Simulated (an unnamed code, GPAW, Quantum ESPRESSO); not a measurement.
# Angle-resolved view of monolayer ZrHBr, part 6 of 6

Aim: the bands that angle-resolved photoemission would see on monolayer ZrHBr, and the vacuum level.

unnamed code, Quantum ESPRESSO 7.5 and GPAW 26.7.0; DFT, LDA, plane-wave PAW, default files, scalar-relativistic (the session's first sound run).

So far. Step 2 (The crystal that the slab is cut from): At the Fermi level the DOS is 1.80 states/eV a cell, and on the broadened curves Zr 4d holds 89 % of the total there. Step 4 (Bands by layer): The largest force component on a free atom is 0.113 eV/Å. The relaxation held a dispersion term that this run leaves out, so the two needn't agree; the term doesn't enter the levels. At the Fermi level the DOS is 2.00 states/eV a cell, and on the broadened curves Zr 4d holds 92 % of the total there.

### Step 9. GPAW, plane waves

This step: DFT, LDA, PAW datasets of GPAW, plane waves, scalar-relativistic (GPAW 26.7.0).

GPAW, with its own PAW datasets and plane waves, is a further check on the main run's cell.

Contents of run.py:

```python
import json
import numpy as np
from ase import Atoms
from ase.parallel import paropen
from gpaw import GPAW, PW, FermiDirac, Mixer, MixerDif, setup_paths

atoms = Atoms(['Br', 'Zr', 'H', 'H', 'Zr', 'Br'],
              cell=[[3.450975, -0.0, 0.0], [-1.725488, 2.988632, 0.0], [0.0, 0.0, 21.775043]],
              scaled_positions=[[0.666667, 0.333333, 0.647897], [0.333333, 0.666667, 0.564084], [0.666667, 0.333333, 0.527223], [0.333333, 0.666667, 0.472777], [0.666667, 0.333333, 0.435916], [0.333333, 0.666667, 0.352103]],
              pbc=(True, True, True))
params = dict(mode=PW(500),
              xc='LDA',
              kpts={'size': (12, 12, 1), 'gamma': True},
              occupations=FermiDirac(0.05),
              nbands=-8,
              maxiter=200,
              txt='gs.txt',
              mixer=Mixer(0.05, 8, 80))
atoms.calc = calc = GPAW(**params)
atoms.get_potential_energy()
ef = calc.get_fermi_level()
nk, ns = len(calc.get_ibz_k_points()), calc.get_number_of_spins()
out = dict(free=atoms.get_potential_energy(force_consistent=True), ef=ef, nel=calc.get_number_of_electrons(), cell=atoms.cell[:], frac=atoms.get_scaled_positions(wrap=False),
           eig=[[calc.get_eigenvalues(k, s) for k in range(nk)] for s in range(ns)], forces=atoms.get_forces(apply_constraint=False))
out['v'] = calc.get_electrostatic_potential().mean(axis=(0, 1))
out['site_potential'] = calc.get_atomic_electrostatic_potentials()
dos = calc.dos(shift_fermi_level=False)
e = ef + np.arange(-30, 12, 0.05)
out['e'], out['dos'] = e - ef, dos.raw_dos(e, width=0.15)
kpts = [[0.333333, 0.333333, 0.0], [0.316667, 0.316667, 0.0], [0.3, 0.3, 0.0], [0.283333, 0.283333, 0.0], ..., [0.35, 0.3, 0.0]]  # list cut here
bands = calc.fixed_density(kpts=kpts, symmetry='off', txt='bands.txt', convergence={'bands': -2})
out['band_e'] = [[bands.get_eigenvalues(k, s) for k in range(len(kpts))] for s in range(ns)]
bands.write('bands.gpw', mode='all')
with paropen('out.json', 'w') as f:
    json.dump(out, f, default=lambda a: a.tolist())
```

Started as:

```bash
OMP_NUM_THREADS=1 mpirun -n 8 gpaw python run.py > run.log
```

Numbers of over 12 decimals in the logs are rounded to 6 here.

Log:

```text
__  _  _
 | _ |_)|_||  |
 |__||  | ||/\| - 26.7.0

units:  Angstrom and eV
cores:  8
OpenMP: True

Versions:

Paths:

Git-hashes:

OMP_NUM_THREADS: 1

Environment variables:
  GPAW_CPUPY:          False
  GPAW_DEBUG:          False
  GPAW_MPI_BACKEND:    cgpaw
  GPAW_MPI_OPTIONS:    None
  GPAW_NO_C_EXTENSION: False
  GPAW_NO_GPU_MPI:     False
  GPAW_TRACE:          False
  GPAW_USE_GPUS:       False

Input parameters:
  mode=PW(ecut=500.0),
  kpts=MonkhorstPack(size=(12, 12, 1), gamma=True),
  maxiter=200,
  mixer=Pulay(name='pulay', nmaxold=8, beta=0.05, weight=80, sigma=0.015, g_ss=None),
  nbands=-8,
  occupations=Occupations(name='fermi-dirac', width=0.05, fixmagmom=False),
  xc=XC(name='LDA')

Diagonalizing LCAO Hamiltonian
Converting LCAO to pw mode

           Br

        Zr

        H  H

           Zr

        Br

Atoms  # Å, Bohr magnetons
|   | symbol |         x |        y |         z |    initial magnetic moments |
|---|--------|-----------|----------|-----------|-----------------------------|
| 0 |     Br |  1.725489 | 0.996210 | 14.107985 | ( 0.0000,  0.0000,  0.0000) |
| 1 |     Zr | -0.000002 | 1.992422 | 12.282953 | ( 0.0000,  0.0000,  0.0000) |
| 2 |      H |  1.725489 | 0.996210 | 11.480303 | ( 0.0000,  0.0000,  0.0000) |
| 3 |      H | -0.000002 | 1.992422 | 10.294740 | ( 0.0000,  0.0000,  0.0000) |
| 4 |     Zr |  1.725489 | 0.996210 |  9.492090 | ( 0.0000,  0.0000,  0.0000) |
| 5 |     Br | -0.000002 | 1.992422 |  7.667058 | ( 0.0000,  0.0000,  0.0000) |

Unit cell  # Å
| periodic |         x |         y |         z |   lengths |     angles |
|----------|-----------|-----------|-----------|-----------|------------|
|      yes |  3.450975 | -0.000000 |  0.000000 |  3.450975 |  90.000000 |
|      yes | -1.725488 |  2.988632 |  0.000000 |  3.450975 |  90.000000 |
|      yes |  0.000000 |  0.000000 | 21.775043 | 21.775043 | 120.000007 |

Number of symmetries: 2
Symmetry operations  # r_c * U_cc + t_c -> r_c
|   | kind |            matrix            |
|---|------|------------------------------|
| 0 |  E   |  1, 0, 0,  0, 1, 0,  0, 0, 1 |
| 1 |  i   | -1, 0, 0,  0,-1, 0,  0, 0,-1 |

BZ-sampling:
  Number of BZ points: 144
  Number of IBZ points: 74

  Monkhorst-Pack size: [12, 12, 1]
  Monkhorst-Pack shift: [0.041667, 0.041667, 0.0]

K-points  # in reciprocal-cell coordinates
|     |                                coordinates |     weight |
|-----|--------------------------------------------|------------|
|   0 | ( -0.00000000,  -0.00000000,   0.00000000) | 0.00694444 |
|   1 | ( -0.00000000,   0.08333333,   0.00000000) | 0.01388889 |
|   2 | ( -0.00000000,   0.16666667,   0.00000000) | 0.01388889 |
|   3 | ( -0.00000000,   0.25000000,   0.00000000) | 0.01388889 |
|   4 | ( -0.00000000,   0.33333333,   0.00000000) | 0.01388889 |
|   5 | ( -0.00000000,   0.41666667,   0.00000000) | 0.01388889 |
|   6 | ( -0.00000000,   0.50000000,   0.00000000) | 0.00694444 |
|   7 | (  0.08333333,  -0.41666667,   0.00000000) | 0.01388889 |
|   8 | (  0.08333333,  -0.33333333,   0.00000000) | 0.01388889 |
|   9 | (  0.08333333,  -0.25000000,   0.00000000) | 0.01388889 |
| ... |                                            |            |
|  73 | (  0.50000000,   0.50000000,   0.00000000) | 0.00694444 |

Plane wave coefficients: 5721
Cutoff: 500.0 eV

Spin-components: 1 (collinear spins)
Bands:           28
Projectors:      28
Spin-degeneracy: 2
Datatype:        complex128

  Storage: CPU
  Wave functions: 188_800_640 bytes (23_600_080 per core)
  Projectors: 195_543_520 bytes (24_442_940 per core)

Parallelization:
  kpt:    8
  domain: 1
  band:   1

Density:
  Valence electrons: 40.0
  Components: 1
  Grid points: [ 18  18 120]
  Charge: 0.0  # |e|

Potential:
  Grid points: [ 18  18 120]

species:
  Br:
    name:    Bromine
    Z:       35.0
    valence: 7
    core:    28
    charge:  0.0  # [|e|]
    file:    Br.LDA.gz
    compensation charges:
      type: gauss
      rc: 0.35  # [Å]
      lmax: 2
    cutoffs:
      filter: 1.98  # [Å]
      core: 2.38  # [Å]
    projectors
    | kind |    occ | energy [eV] | rcut [Å] |
    |------|--------|-------------|----------|
    |   4s |  2.000 |     -20.306 |    1.111 |
    |   4p |  5.000 |      -8.003 |    1.111 |
    |    s |        |       6.906 |    1.111 |
    |    p |        |      19.208 |    1.111 |
    |    d |        |       0.000 |    1.111 |

    Using partial waves for Br as LCAO basis

  Zr:
    name:    Zirconium
    Z:       40.0
    valence: 12
    core:    28
    charge:  0.0  # [|e|]
    file:    Zr.LDA.gz
    compensation charges:
      type: gauss
      rc: 0.40  # [Å]
      lmax: 2
    cutoffs:
      filter: 2.39  # [Å]
      core: 1.59  # [Å]
    projectors
    | kind |    occ | energy [eV] | rcut [Å] |
    |------|--------|-------------|----------|
    |   4s |  2.000 |     -54.491 |    1.323 |
    |   5s |  2.000 |      -4.587 |    1.323 |
    |   4p |  6.000 |     -32.510 |    1.334 |
    |   5p |  0.000 |      -1.548 |    1.334 |
    |   4d |  2.000 |      -3.736 |    1.244 |
    |    d |        |      23.475 |    1.244 |

    Using partial waves for Zr as LCAO basis

  H:
    name:    Hydrogen
    Z:       1.0
    valence: 1
    core:    0
    charge:  0.0  # [|e|]
    file:    H.LDA.gz
    compensation charges:
      type: gauss
      rc: 0.15  # [Å]
      lmax: 2
    cutoffs:
      filter: 0.85  # [Å]
      core: 0.53  # [Å]
    projectors
    | kind |    occ | energy [eV] | rcut [Å] |
    |------|--------|-------------|----------|
    |   1s |  1.000 |      -6.353 |    0.476 |
    |    s |        |      20.858 |    0.476 |
    |    p |        |       0.000 |    0.476 |

    Using partial waves for H as LCAO basis

Reference energy: -337222.472084  # eV

eigensolver:
  PPCG
  Converge bands: occupied
  niter=2

density mixing:
  Pulay-Mixer
  Linear mixing parameters: 0.05
  Old densities: 8
  Fourier metric: weight=80, sigma=0.015

occupation numbers:
  Fermi-Dirac:
    width: 0.0500  # eV

poisson solver:
  ecut: 4000.0  # eV

xc functional:
  name: None

convergence criteria:
- Maximum [total energy] change in last 3 cyles: 0.0005 eV / valence electron
- Maximum integral of absolute [dens]ity change: 0.0001 electrons / valence electron
- Maximum integral of absolute [eigenst]ate change: 4e-08 eV^2 / valence electron
maximum number of iterations: 200

SCF iterations
|iter     |      energy | eigst |  dens |
|---------|-------------|-------|-------|
|iter:   1|  -35.232752 | +0.17 |       |
|iter:   2|  -34.437118 | -1.30 | -1.17 |
|iter:   3|  -33.552959 | -1.24 | -1.24 |
|iter:   4|  -33.305308 | -1.48 | -1.39 |
|iter:   5|  -33.195966 | -1.71 | -1.56 |
|iter:   6|  -33.201739 | -2.46 | -1.87 |
|iter:   7|  -33.187124c| -2.50 | -1.97 |
|iter:   8|  -33.186561c| -3.40 | -2.39 |
|iter:   9|  -33.186491c| -4.05 | -2.61 |
|iter:  10|  -33.186423c| -4.76 | -2.95 |
|iter:  11|  -33.186352c| -4.74 | -3.36 |
|iter:  12|  -33.186353c| -6.58 | -3.75 |
|iter:  13|  -33.186351c| -6.88 | -4.14c|
|iter:  14|  -33.186351c| -7.84c| -4.51c|

Converged in 14 steps
Energy contributions relative to reference atoms: (reference = -337222.472084)

Energy contributions:
  Kinetic:          25.467439
  Coulomb:         -26.844420
  Zero:              0.604078
  External:          0.000000
  Xc:              -32.404846
  Entropy:          -0.017206
  Spinorbit:         0.000000
  ----------------------------
  Free energy:     -33.194954
  Extrapolated:    -33.186351

dipole moment: (-0.000002, -0.000004, -0.000028)  # |e|*Ang

Fermi level: 1.307
Eigenvalues  # (at kpt = [-0.000, -0.000, 0.000])
| band index |      eig [eV] | occ [0-2] |
|------------|---------------|-----------|
|          0 |       -48.133 |     2.000 |
|        ... |               |           |
|         13 |        -2.758 |     2.000 |
|         14 |        -2.340 |     2.000 |
|         15 |        -2.340 |     2.000 |
|         16 |        -2.290 |     2.000 |
|         17 |        -2.290 |     2.000 |
|         18 |         0.534 |     2.000 |
|         19 |         1.296 |     1.102 |
|         20 |         1.296 |     1.102 |
|         21 |         1.810 |     0.000 |
|         22 |         1.810 |     0.000 |
|         23 |         3.423 |     0.000 |
|         24 |         3.423 |     0.000 |
|         25 |         3.537 |     0.000 |
|         26 |         3.538 |     0.000 |
|         27 |         3.897 |     0.000 |

No gap
No difference between direct/indirect transitions

Forces  # eV/Ang
|        x |        y |        z |
|----------|----------|----------|
| -0.00001 |  0.00001 |  0.09796 |  # Br   0
|  0.00002 | -0.00001 |  0.05745 |  # Zr   1
| -0.00001 |  0.00000 | -0.00195 |  # H    2
|  0.00001 | -0.00000 |  0.00195 |  # H    3
| -0.00002 |  0.00001 | -0.05745 |  # Zr   4
|  0.00001 | -0.00001 | -0.09796 |  # Br   5

```

Numbers from this step:

```yaml
free_energy: -33.19 eV
fermi_energy: 1.307 eV
work_function_upper_face: 3.748 eV
work_function_lower_face: 3.748 eV
dos_at_the_fermi_level: 2.048 states/eV/cell
```

A(k,E), total over k along the path and E. Zero: Fermi level.

Ten even steps from '_' (0.0 eV⁻¹) to '@' (6.6 eV⁻¹), each cell a mean:
```
##==::::..__::==++##%%%%%%%%%%**++--::==--++::----::::--==**
__..::....::..__....__________..::--++::--..________________
______..::::====::______________::::..::____________________
--::..________..==++--==--==--::..----::::::::::::--::..::--
------::::::::..__..--========++++--..________________::----
____..::..____..--======------::____________________::..____
________..::----------::::::------::......::::::::::________
______________::::..____________::--::....__________________
__....::::::::______________________..::::::::::::::::....__
::::..________________________________________________..::::
____________________________________________________________
____________________________________________________________
____________________..++##++::______________________________
____________..==****@@%%##%%@@##****==..____________________
______..--++++==++##==......--**++--==******++++++::________
++++++==++--------..__..::::____------====++====++%%**++++++
____..====--..::::--::......::----::______........::++--____
++**++::..::==--__________________--==________________--++++
====--::====::______________________::==----==++++**++++++==
%%##**++==::::--::______________::::::--++==..______..--++%%
____::--::..______::::::::::::::..________..----::------..__
__________..::..____________________::::::::::::::::..______
```
Columns: k along the path (Å⁻¹) from 0 to 2.87; rows upwards: E (eV) from -7.7 to 2.24.

Peaks of A(k,E) at the labelled points: for each region the eleven nearest the zero at most, each over 6 % of that point's highest, and the highest may be left out; weight and spread sum the levels within three half widths or 0.3 eV, so near peaks share levels. Peaks of the spectral function, the first 40 of 72 rows:

```csv
point,weight on,E (eV),A (1/eV),weight near the peak,rms spread of levels (eV)
K,total,-6.54,13.68,4,0.084
K,total,-6.4,11.23,4,0.084
K,total,-5.8,12.44,2,0
K,total,-4.8,12.61,2,0
K,total,-1.88,6.348,1,0
K,total,0.34,6.68,2,0.114
K,total,0.56,6.624,2,0.114
K,total,2.2,16.7,3,0.021
K,top,-6.54,4.245,1.56,0.082
K,top,-6.38,5.226,1.56,0.082
K,top,-5.8,5.433,0.874,0
K,top,-4.8,4.404,0.698,0
K,top,-1.88,0.869,0.136,0
K,top,0.34,2.47,0.734,0.114
K,top,0.56,2.409,0.734,0.114
K,top,2.2,5.743,1.03,0.02
K,middle,-6.54,5.189,0.879,0.035
K,middle,-5.8,1.576,0.251,0
K,middle,-4.8,3.801,0.604,0
K,middle,-1.88,4.611,0.728,0
K,middle,0.34,1.74,0.532,0.114
K,middle,0.56,1.807,0.532,0.114
K,middle,2.2,5.21,0.94,0.021
Γ,total,-7.16,6.251,1,0
Γ,total,-4.98,6.391,1,0
Γ,total,-4.06,6.672,1,0
Γ,total,-3.62,20.38,4,0.025
Γ,total,-0.78,6.306,1,0
Γ,total,-0.02,12.43,2,0
Γ,total,0.5,12.84,2,0
Γ,total,2.12,13.76,3,0.054
Γ,total,2.22,8.501,3,0.054
Γ,top,-7.16,2.265,0.362,0
Γ,top,-4.98,2.374,0.371,0
Γ,top,-4.06,2.123,0.309,0
Γ,top,-3.62,9.879,1.942,0.025
Γ,top,-0.78,2.196,0.349,0
Γ,top,-0.02,3.529,0.566,0
Γ,top,0.5,4.364,0.681,0
Γ,top,2.12,4.538,0.978,0.054
```

The planar mean, electrostatic potential oscillates, so the rows of the table below give means over windows of 1 Å about each position, cut where the curve ends. Its maxima inside the range that stand out by 2 % of the span (Å: eV): 8.5: -4.46, 10.9: 0.217, 13.2: -4.46. Its minima: 7.7: -16.9, 9.5: -19.6, 12.2: -19.6, 14.1: -16.9.

From the Fermi level. Planar mean, electrostatic potential against z; means over each step:

```csv
z (Å),"planar mean, electrostatic potential (eV)"
0,3.75
1,3.75
2,3.75
3,3.75
4,3.75
5,3.73
6,3.35
7,-4.01
8,-11.2
9,-11.5
10,-11.2
11,-1.48
12,-14.5
13,-8.39
14,-12.8
15,-0.634
16,3.55
17,3.74
18,3.75
19,3.75
20,3.75
21,3.75
```

The DOS has structure finer than the step of the table below, so its rows give means over 0.5 eV, whole bins alone (the curve runs from -18.9 to 1.85 eV). Peaks (eV: height): -16.85: 7.47, -6.45: 5.89, -4.75: 7.17, -1.75: 4.14, -0.75: 4.05, 0.45: 4.30.

The DOS by E, zero at the Fermi level; means over each step:

```csv
E (eV),DOS (states/eV/cell)
-18.5,0
-18.0,0.00260
-17.5,1.33
-17.0,5.19
-16.5,1.47
-16.0,0
-15.5,0
-15.0,0
-14.5,0
-14.0,0
-13.5,0
-13.0,0
-12.5,0
-12.0,0
-11.5,0
-11.0,0
-10.5,0
-10.0,0
-9.5,0
-9.0,1.0e-4
-8.5,0.205
-8.0,0.651
-7.5,2.00
-7.0,2.64
-6.5,4.91
-6.0,3.69
-5.5,2.31
-5.0,5.18
-4.5,6.40
-4.0,3.39
-3.5,0.630
-3.0,1.0e-4
-2.5,1.0e-4
-2.0,1.18
-1.5,2.02
-1.0,1.83
-0.5,2.26
0.0,1.79
0.5,3.54
1.0,1.89
1.5,2.21
```

### Step 10. One cell, several programs

Each program ran the same cell and functional with its own potentials and basis. Levels are from each run's zero of energy.

```csv
quantity,unnamed code,QE,GPAW
"work function, upper face (eV)",3.75,3.75,3.75
level at K (eV),-1.88,-1.88,-1.88
level at K (eV),0.34,0.33,0.34
level at K (eV),0.57,0.57,0.57
level at K (eV),2.20,2.20,2.19
level at Γ (eV),-0.77,-0.77,-0.77
level at Γ (eV),-0.01,-0.01,-0.01
level at Γ (eV),0.51,0.50,0.50
level at Γ (eV),2.12,2.12,2.12
level at M (eV),-1.72,-1.73,-1.72
level at M (eV),-0.82,-0.82,-0.82
level at M (eV),0.85,0.85,0.85
level at M (eV),2.02,2.02,2.02
```

### Step 11. Summary of results

| Quantity | Value |
| --- | --- |
| work function | 3.75 eV |

The Fermi level of monolayer ZrHBr lies 3.75 eV below the vacuum. At 21.2 eV the valence spectrum has its highest listed peaks within 10.8 eV at 0.8 eV (Zr 4d), 1.7 eV (Zr 4d), 4.7 eV (Br 4p) and 6.4 eV (Br 4p). At 1486.7 eV the valence spectrum has its highest listed peaks within 13 eV at 0.8 eV (Zr 4d), 1.7 eV (Zr 4d), 4.6 eV (Br 4p) and 6.4 eV (Br 4p), and the deeper Zr 4p line at 27.6 eV is higher still (without the spin–orbit splitting that a measurement shows). The shell named is the one with most of the intensity, cross sections included, not always the one with most states there. In the main run, from 1486.7 eV towards hard X-rays the Br 4s share grows by 12 points, as its cross section falls more slowly with photon energy than those of the shells it gains on. The plane-wave programs agree on the work function, upper face to 0.01 eV. Over the 12 levels in this table, those of QE differ from the unnamed code's by 0.002 eV on average and 0.005 eV at most, matching each to the nearest level within 0.3 eV. Over the 12 levels in this table, those of GPAW differ from the unnamed code's by 0.003 eV on average and 0.005 eV at most, matching each to the nearest level within 0.3 eV. The structure comes from a computed Materials Project entry, not from a measurement. The in-plane lattice is the parent's, not this functional's own. Small or evenly spaced maxima in the DOS and spectra can be ripples of the k-mesh.

[Logs are printed without paths, hosts, clocks, repeated set-up lines and the standing remarks that a program may print on its own settings, such as how far it seeks lower states.]

[Hosts, paths, dates, database ids (printed as entryN), source tags and the programs' standing remarks are cut or masked in the printed files.]

[Maps of the electrostatic potential energy from the unnamed code leave out the sawtooth potential of an applied field or a dipole correction, so their vacuum need not be flat; work functions include it.]
